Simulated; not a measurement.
# CaMg3Si4O12 (C2): Si_Ca, q = +1, part 2 of 2

Aim: the structure, spin and electronic states of Si_Ca in CaMg3Si4O12 (C2) with charge +1. The model is a cell of 80 host atoms with 1 Ca taken out and 1 Si put in.

Plane-wave PAW DFT, PBEsol and r2SCAN; relaxation and single points of a defect supercell at fixed charge in a uniform background.

So far: Starting point; Relaxing the atoms, PBEsol.

## Step 2: Relaxing the atoms, PBEsol (continued)

Level of this step: plane-wave PAW DFT, PBEsol; relaxation of all atoms of a defect supercell at fixed charge in a uniform background.

Relaxation path:

```tsv
step	energy less that of the first step (eV)	largest force component (eV/Å)
1	0.0000	3.6362
2	-2.2472	2.7582
3	-4.1676	2.2019
4	-4.9553	0.6296
5	-5.1439	0.4818
6	-5.2744	0.1630
7	-5.3019	0.0619
8	-5.3044	0.0274
9	-5.3047	0.0124
```

The atoms that moved most (Å, from the sites as typed, ahead of the random displacement, the mean shift of all atoms taken out):

```tsv
atom	dx	dy	dz	length
Si2	0.000	-0.588	0.000	0.588
O61	0.104	0.037	0.375	0.391
O60	-0.103	0.037	-0.374	0.390
O73	0.004	0.291	-0.157	0.331
O80	-0.005	0.289	0.155	0.328
Mg6	-0.001	-0.327	0.001	0.327
O55	0.066	0.151	0.093	0.189
O51	-0.067	0.151	-0.091	0.189
```

The largest force component ends at 0.0124 eV/Å, within the tolerance of 0.02 eV/Å. The energy fell by 5.30 eV, counted from the randomly displaced start.

Neighbours of Si2 at the end:

```tsv
atom	distance (Å)
O38	1.754
O34	1.755
O61	1.836
O60	1.836
Mg12	2.952
Mg9	2.953
Si28	3.093
Si29	3.093
Si22	3.106
Si18	3.107
```

Among the atoms that came to bonding distance: O34–Si2 1.75 Å (from 2.35); O38–Si2 1.75 Å (from 2.35).

## Step 3: Levels and charges at this geometry

Defect states can disperse in a cell of this size, so the energy is taken again at a 2×2×2 shifted mesh, on the relaxed structure. This run also reports how far each state near the gap is spread, and the spin density at the nuclei.

The sampling is now a 2×2×2 shifted mesh.

The input, qp1_M1.point/input.yaml:

```yaml
crystal:
  checkpoint: "../qp1_M1.relax.run"
  host: checkpoint
total_charge: 1
basis:
  ecutwfc: 420
  xc_grid: 2
hamiltonian:
  xc: pbesol
kpoints:
  mp_grid: { grid: [2, 2, 2], shift: [0.5, 0.5, 0.5] }
magnetization:
  spin_polarized: true
  initial_magnetization: 1
  spin_locking: { lock_magnetization: hard }
scf:
  occupations: { method: fermi_dirac, width: 0.01 }
  max_iter: 80
output:
  forces: true
  eigenvalues: true
  charged_corrections:
    epsilon: [[2.95, 0.0, 0.03], [0.0, 2.96, 0.0], [0.03, 0.0, 3.03]]
    static_epsilon: [[8.32, 0.0, -0.49], [0.0, 8.02, 0.0], [-0.49, 0.0, 7.21]]
    defect_position: [0.400579, 0.099421, 0.900579]
  eigenstates: { localisation: true }
  populations: true
  efg: {}
checkpoint:
  read: "../qp1_M1.relax.run"
  write: "../qp1_M1.point.run"
  compress: false
  write_wavefunctions: false
  write_every: 100000
```

Run with:

```
$ dft run input.yaml --threads 4 --pin off --max-ram 7536MiB --backend cpu --events-out ev --progress --plain --runs-dir out
```

Numbers of over 12 decimals in the logs are rounded to 6 here.

Log:

```text
[...]
crystal.checkpoint: the structure is that of <dir>, a `relax` run, at its step 9: its result, under pbesol at a charge of 1 e; 80 atoms read, 0 with a starting moment; crystal.structure_sha256 for this input is
[...]
Crystal: 80 atoms, lattice volume = 867.851 Å³
Basis set: ecut = 420 eV, 16945 PW (Γ), exchange–correlation on 144×144×180 points (8 copies of the dense FFT grid, shifted against one another)
Bands: 333, of which v1, the nominal top of the filled ones, is band 253 counted from 1 (252 counted from 0)
Symmetry: 1 space group operations
[...]
k-points: 4 of 8 (time reversal used)
[...]
Stability of the state it starts from, as read at its close in the collinear treatment: not read negative (Ritz values of 1 − χ₀K, real part plus size of imaginary part, from 1.1 to 1.6, by its mixing steps under no symmetry); [...]
Starting moments: Σ|m| = 1 μB on 80 of 80 sites; this step starts from the density that it was given
[...]
iter 1 solved again at ethr=3.47e-7 eV; its pass at ethr=3.10e-3 eV (dr2=1.75e-3 eV) is discarded
[...]
SCF iter   6: F=-65926.938575 eV  HF=-65926.938575 eV  |F-HF|=2.72e-9  |Δ(HF+E_count)|=   1.65e-8  Δρ=5.46e-7 (↑5.46e-7 ↓5.23e-7)  dr2=7.03e-9  dr2_m=4.57e-10  M=1.000 μB ∫|m|=1.040 μB  ethr=1.98e-11  ⟨swp⟩=3.4  Hψ=6327  notcnv=0
SCF 1 converged in 6 iterations: F = -65926.938575 eV  dr2 = 7.03e-9
[...]
SCF converged after 6 iterations
[...]
Magnetization: 1.0000 μB (253.0000 up, 252.0000 down)
Absolute magnetization: 1.0421 μB (∫|ρ↑−ρ↓|, with the PAW one-centre terms)
[...]
Per-site moments (μB) at R_I (Å): [(4.285530267318364e-5, 0.930247), (0.139552, 0.723723), (-8.955797529994532e-7, 0.958334), [... 77 left out ...]
Free energy (F): -65926.938575 eV
[...]
Internal energy: -65926.938575 eV  (E = F + TS)
E sigma→0 (E₀):  -65926.938575 eV
Fermi energy:    8.915719 (↑ 9.554513, ↓ 7.622542) eV
[...]
--- Forces (eV/Å), atoms counted from 1 ---
  atom   1  Ca     0.00794048     0.00048831     0.00286592
  atom   2  Si     0.00316712     0.02703817    -0.00062741
  [... 25 atoms left out ...]
  atom  28  Si    -0.00274865    -0.00501079    -0.00475201
  atom  29  Si     0.00371775    -0.00037370     0.00601501
  [... 4 atoms left out ...]
  atom  34  O      0.00521112    -0.01010007    -0.00554624
  [... 3 atoms left out ...]
  atom  38  O     -0.00901001    -0.01277394    -0.00403507
  [... 21 atoms left out ...]
  atom  60  O      0.01296798    -0.00195974     0.02601654
  atom  61  O     -0.01490246    -0.00631615    -0.02093623
  [... 3 atoms left out ...]
  atom  65  O     -0.00359290    -0.00043642    -0.00647107
  [... 6 atoms left out ...]
  atom  72  O     -0.00097279     0.00634534    -0.00263476
  atom  73  O      0.01248408     0.00302470     0.00109642
  [... 7 atoms left out ...]
  max |Σ_I F_I| component: 3.14e-5 eV/Å
--- PAW observables at the nuclei: V_zz in 10²¹ V/m², potentials from the cell's mean, atoms counted from 1 ---
  [... 2 lines on atoms farther from the defect left out ...]
  atom   2  Si V_zz =    -3.393769   η = 0.9837   by run symmetry: allowed
            electrostatic potential = -1356.812059 V   contact ρ = 12761.034711 e/Å³   contact ρ_s (e/Å³): all electrons +12.259581, valence +12.211581
  [... 50 lines on atoms farther from the defect left out ...]
  atom  28  Si V_zz =    -2.260165   η = 0.3375   by run symmetry: allowed
[...]
atom  29  Si V_zz =    -2.267721   η = 0.3355   by run symmetry: allowed
[...]
atom  34  O  V_zz =    +7.662247   η = 0.6223   by run symmetry: allowed
[...]
atom  38  O  V_zz =    +7.657157   η = 0.6244   by run symmetry: allowed
[...]
atom  60  O  V_zz =    +7.646899   η = 0.6960   by run symmetry: allowed
[...]
atom  61  O  V_zz =    +7.644281   η = 0.6970   by run symmetry: allowed
[...]
atom  65  O  V_zz =    +8.162836   η = 0.6797   by run symmetry: allowed
[...]
atom  72  O  V_zz =    +8.159844   η = 0.6780   by run symmetry: allowed
[...]
atom  73  O  V_zz =    +7.879832   η = 0.3099   by run symmetry: allowed
[...]
F Makov-Payne    = n/a  (the rows are of the electrons' constant alone; dft place-levels tells what screens the charge)
[...]
--- Band table (eV; the first three rows and the last of 8) ---
[...]
[... further k-points left out ...]
--- Löwdin populations: 80 sites ---
  site symbol       q [e]    m [muB]
     0     Ca      8.2375     0.0004
     1     Si      2.7714     0.6604
  [... 25 atoms left out ...]
    27     Si      2.3467     0.0019
    28     Si      2.3467     0.0019
  [... 4 atoms left out ...]
    33      O      6.8432     0.0153
  [... 3 atoms left out ...]
    37      O      6.8432     0.0152
  [... 21 atoms left out ...]
    59      O      6.8205     0.0947
    60      O      6.8205     0.0947
  [... 3 atoms left out ...]
    64      O      6.7845     0.0068
  [... 6 atoms left out ...]
    71      O      6.7845     0.0068
    72      O      6.7997     0.0056
  [... 7 atoms left out ...]
  spilling = 0.011351 (of n_electrons = 505.000000)
```

Elapsed: 3 min, on 4 threads of Arm Neoverse V2, shared host; peak memory 5.6 GiB.

The column dr2 measures how far the density is from self-consistency, as an energy; F and HF (Harris–Foulkes) agree once it is small.

Under PBEsol at a 2×2×2 shifted mesh the largest force component on this structure is 0.03 eV/Å.

States next to the filling edge at the first k-point, on the run's own zero (eigenstates.tsv). The participation number counts the atoms that a state is spread over, of 80; bands count from 0.

```tsv
spin	band	energy (eV)	occupation	participation	largest share on	share
down	246	5.407	1.00	12.7	O57	0.20
down	247	5.457	1.00	18.6	O59	0.12
down	248	5.489	1.00	11.7	O64	0.19
down	249	5.519	1.00	12.9	O64	0.20
down	250	5.557	1.00	13.1	O51	0.12
down	251	5.626	1.00	12.6	O63	0.16
down	252	9.607	0.00	4.9	Si2	0.42
down	253	11.018	0.00	49.4	Si2	0.08
down	254	12.022	0.00	38.4	Mg14	0.09
down	255	12.250	0.00	26.3	Mg15	0.15
down	256	12.536	0.00	41.3	Si2	0.07
up	247	5.454	1.00	18.6	O59	0.11
up	248	5.483	1.00	12.0	O64	0.20
up	249	5.512	1.00	13.1	O64	0.20
up	250	5.556	1.00	12.8	O51	0.12
up	251	5.625	1.00	12.6	O63	0.16
up	252	8.192	1.00	3.7	Si2	0.48
up	253	10.883	0.00	62.5	Mg14	0.05
up	254	11.722	0.00	10.4	Si2	0.28
up	255	12.205	0.00	36.3	Mg15	0.11
up	256	12.307	0.00	20.5	Mg14	0.17
up	257	12.521	0.00	49.4	Mg16	0.07
```

Under PBEsol at the first k-point of a 2×2×2 shifted mesh, the highest filled state is spin up, spread over 4 of 80 atoms, and the lowest empty one, 1.41 eV above it, is spin down, spread over 5 of 80 atoms.

Löwdin populations of the atoms near the centre, and their excess over far atoms of the same element, which can also hold differences between inequivalent host sites (the log counts sites from 0):

```tsv
atom	distance from the centre (Å)	electrons	excess
Si2	0.59	2.771	0.379
O61	1.89	6.820	-0.151
O60	1.89	6.820	-0.151
O34	2.19	6.843	-0.128
O38	2.19	6.843	-0.128
O72	2.67	6.784	-0.187
O65	2.67	6.785	-0.187
Si29	2.85	2.347	-0.045
```

The largest moments in the atoms' spheres: Si2 0.14, O61 0.08, O60 0.08, O34 0.02, O38 0.02, O72 0.01 μB.

Isotropic hyperfine couplings from the contact spin densities (Fermi contact term with core polarisation, no dipolar part), the largest:

```tsv
atom	isotope	distance from the centre (Å)	contact spin density (e/Å³)	A (MHz)
Si2	29Si	0.59	12.3	-1614.5
O61	17O	1.89	1.07	-96.4
O60	17O	1.89	1.07	-96.3
O38	17O	2.19	0.301	-27.0
O34	17O	2.19	0.301	-27.0
O80	17O	2.90	0.109	-9.8
O73	17O	2.90	0.108	-9.7
O72	17O	2.67	0.0848	-7.6
O65	17O	2.67	0.0843	-7.6
Si28	29Si	2.85	-0.0267	3.5
```

## Step 4: Single point, r2SCAN

r2SCAN on the same structure is run to see how far the result rests on the functional, though not on the errors that semilocal functionals share; the sampling changes too, to one point at (¼, ¼, ¼), so differences hold both changes. This run also reports how far each state near the gap is spread, and the spin density at the nuclei.

The sampling is now one point at (¼, ¼, ¼).

qp1_M1.r2scan/input.yaml, as its differences from qp1_M1.point/input.yaml of step 3:

```diff
@@ -5,8 +5,8 @@
 basis:
-  ecutwfc: 420
+  ecutwfc: 500
   xc_grid: 2
 hamiltonian:
-  xc: pbesol
+  xc: r2scan
 kpoints:
-  mp_grid: { grid: [2, 2, 2], shift: [0.5, 0.5, 0.5] }
+  mp_grid: { grid: [1, 1, 1], shift: [0.25, 0.25, 0.25] }
 magnetization:
@@ -28,5 +28,8 @@
   efg: {}
+  band_densities: [{ bands: [v1, v1] }, { bands: [c1, c1] }]
+  write_density: true
+  write_potential: true
+  volumetric_format: npy
 checkpoint:
-  read: "../qp1_M1.relax.run"
-  write: "../qp1_M1.point.run"
+  write: "../qp1_M1.r2scan.run"
   compress: false
```

Log:

```text
[...]
Warning: This run holds its total moment fixed (magnetization.spin_locking.lock_magnetization: hard) and mixes its density by anderson or broyden (scf.mixing.algorithm, typed or taken by auto). [...]
[...]
Crystal: 80 atoms, lattice volume = 867.851 Å³
Basis set: ecut = 500 eV, 22003 PW (Γ), exchange–correlation on 160×144×200 points (8 copies of the dense FFT grid, shifted against one another)
Bands: 333, of which v1, the nominal top of the filled ones, is band 253 counted from 1 (252 counted from 0)
Symmetry: 1 space group operations
[...]
k-points: 1
[...]
Starting moments: Σ|m| = 1 μB on 80 of 80 sites
[...]
--- Band table (eV) ---
[...]
--- Löwdin populations: 80 sites ---
  site symbol       q [e]    m [muB]
     0     Ca      8.2187     0.0005
     1     Si      2.6952     0.6884
  [... 25 atoms left out ...]
    27     Si      2.2506    -0.0005
    28     Si      2.2507    -0.0003
  [... 4 atoms left out ...]
    33      O      6.8905     0.0133
  [... 3 atoms left out ...]
    37      O      6.8906     0.0131
  [... 21 atoms left out ...]
    59      O      6.8705     0.0947
    60      O      6.8705     0.0950
  [... 3 atoms left out ...]
    64      O      6.8337     0.0067
  [... 6 atoms left out ...]
    71      O      6.8338     0.0069
    72      O      6.8490     0.0053
  [... 7 atoms left out ...]
  spilling = 0.010941 (of n_electrons = 505.000000)
--- Band densities, each state counted as filled ---
  window                                       electrons  max residual (eV)  cut levels
  bands: [v1, v1]                    1.000000 + 1.000000             2.2e-4           0
  bands: [c1, c1]                    1.000000 + 1.000000             2.7e-4           0
[key lines of the parts left out:]
SCF converged after 17 iterations
Magnetization: 1.0000 μB (253.0000 up, 252.0000 down)
Free energy (F): -66865.755423 eV
Fermi energy:    9.049568 (↑ 9.633459, ↓ 7.776325) eV
```

Wall time 2 min (4 threads); peak memory 4.1 GiB.

Under r2SCAN at one point at (¼, ¼, ¼) the largest force component on this structure is 0.36 eV/Å, so it isn't at rest in these settings.

Under r2SCAN at one point at (¼, ¼, ¼), the highest filled state is spin up, spread over 3 of 80 atoms, and the lowest empty one, 2.34 eV above it, is spin down, spread over 5 of 80 atoms.

The largest moments in the atoms' spheres: Si2 0.15, O61 0.09, O60 0.09, O34 0.02, O38 0.02, O72 0.01 μB.

Isotropic hyperfine couplings from the contact spin densities (Fermi contact term with core polarisation, no dipolar part), the largest:

```tsv
atom	isotope	distance from the centre (Å)	contact spin density (e/Å³)	A (MHz)
Si2	29Si	0.59	12.8	-1690.4
O61	17O	1.89	1.16	-104.5
O60	17O	1.89	1.16	-104.0
O38	17O	2.19	0.287	-25.8
O34	17O	2.19	0.283	-25.4
```

Spin density in the ac plane at fractional y = 0.099, through the centre, with atoms of Ca and Si and Mg and O within 0.45 Å of it.

Ten even steps from '_' (0.00 e/Å³) to '@' (0.31 e/Å³), each cell a mean:
```
________________..--++==::________________________________
__________________::**@@##--..____________________________
____________________..++@@##--..__________________________
______________________..++**==..__________________________
________________________..::::..__________________________
__________________________________________________________
__________________________________________________________
__________________________________________________________
__________________________________________________________
__________________________________________________________
__________________________________________________________
__________________________________________________________
__________________________________________________________
__________________________________________________________
__________________________________________________________
__________________________________________________________
__________________________________________________________
__________________________________________________________
__________________________________________________________
__________________________________________________________
__________________________________________________________
__________________________________________________________
__________________________________________________________
__________________....____________________________________
```
Columns run along a (10.3 Å), rows up along c (13.2 Å). Atoms in or near the plane, at fractional coordinates: Ca at (0.40, 0.40), Si at (0.37, 0.87), Mg at (0.87, 0.37), Mg at (0.85, 0.88), Si at (0.45, 0.15), Si at (0.44, 0.65), O at (0.07, 0.34), O at (0.06, 0.84), O at (0.85, 0.07), O at (0.84, 0.57), O at (0.68, 0.29), O at (0.71, 0.79).

## Step 5: Summary of results

```yaml
charge: +1
total_moment: 1.00 μB, locked in the input
energy_gained_in_the_first_finished_relaxation_of_this_state_as_set_up: 5.30 eV, from the randomly displaced start
largest_displacement_from_the_ideal_sites_pbesol: 0.59 Å
neighbours_of_si2_pbesol: O 1.75, O 1.75, O 1.84, O 1.84, Mg 2.95, Mg 2.95 Å
move_of_si2_off_its_site: 0.59 Å
highest_filled_state_at_the_first_k_point_pbesol_2x2x2_shifted_mesh: spin up, spread over 4 of 80 atoms
lowest_empty_state_at_the_first_k_point_pbesol_2x2x2_shifted_mesh: 1.41 eV above it, spin down, spread over 5 of 80 atoms
largest_contact_hyperfine_coupling_pbesol_2x2x2_shifted_mesh: -1615 MHz (29Si, Si2)
highest_filled_state_at_the_first_k_point_r2scan_one_point_at: spin up, spread over 3 of 80 atoms
lowest_empty_state_at_the_first_k_point_r2scan_one_point_at: 2.34 eV above it, spin down, spread over 5 of 80 atoms
```

In words: At charge +1 the cell relaxes by 5.30 eV from its start (a figure that depends in part on that start) in its first finished relaxation; after the last one (PBEsol) atoms stand up to 0.59 Å from the ideal sites; at the first k-point (PBEsol, 2×2×2 shifted mesh) the highest filled state is spread over 4 of 80 atoms and the lowest empty one lies 1.41 eV above it. The energy fell by 5.305 eV from the randomly displaced start; against the sites as typed, Si2 ends farthest off, by 0.59 Å, once the mean shift is taken out. Limits (PBEsol results): PBEsol makes the gap too small and tends to spread out bound carriers.

[Logs are printed without paths, hosts, clocks, repeated set-up lines and the standing remarks that a program may print on its own settings, such as how far it seeks lower states.]

[Hosts, paths, dates, database ids (printed as entryN), source tags and the programs' standing remarks are cut or masked in the printed files.]

[A defect's name tells the site on which it was built; relaxed atoms can leave that site.]

[For some hosts the program warned that the k-mesh of the response run may be too coarse for force constants and the static dielectric constant; such warnings are not shown here.]
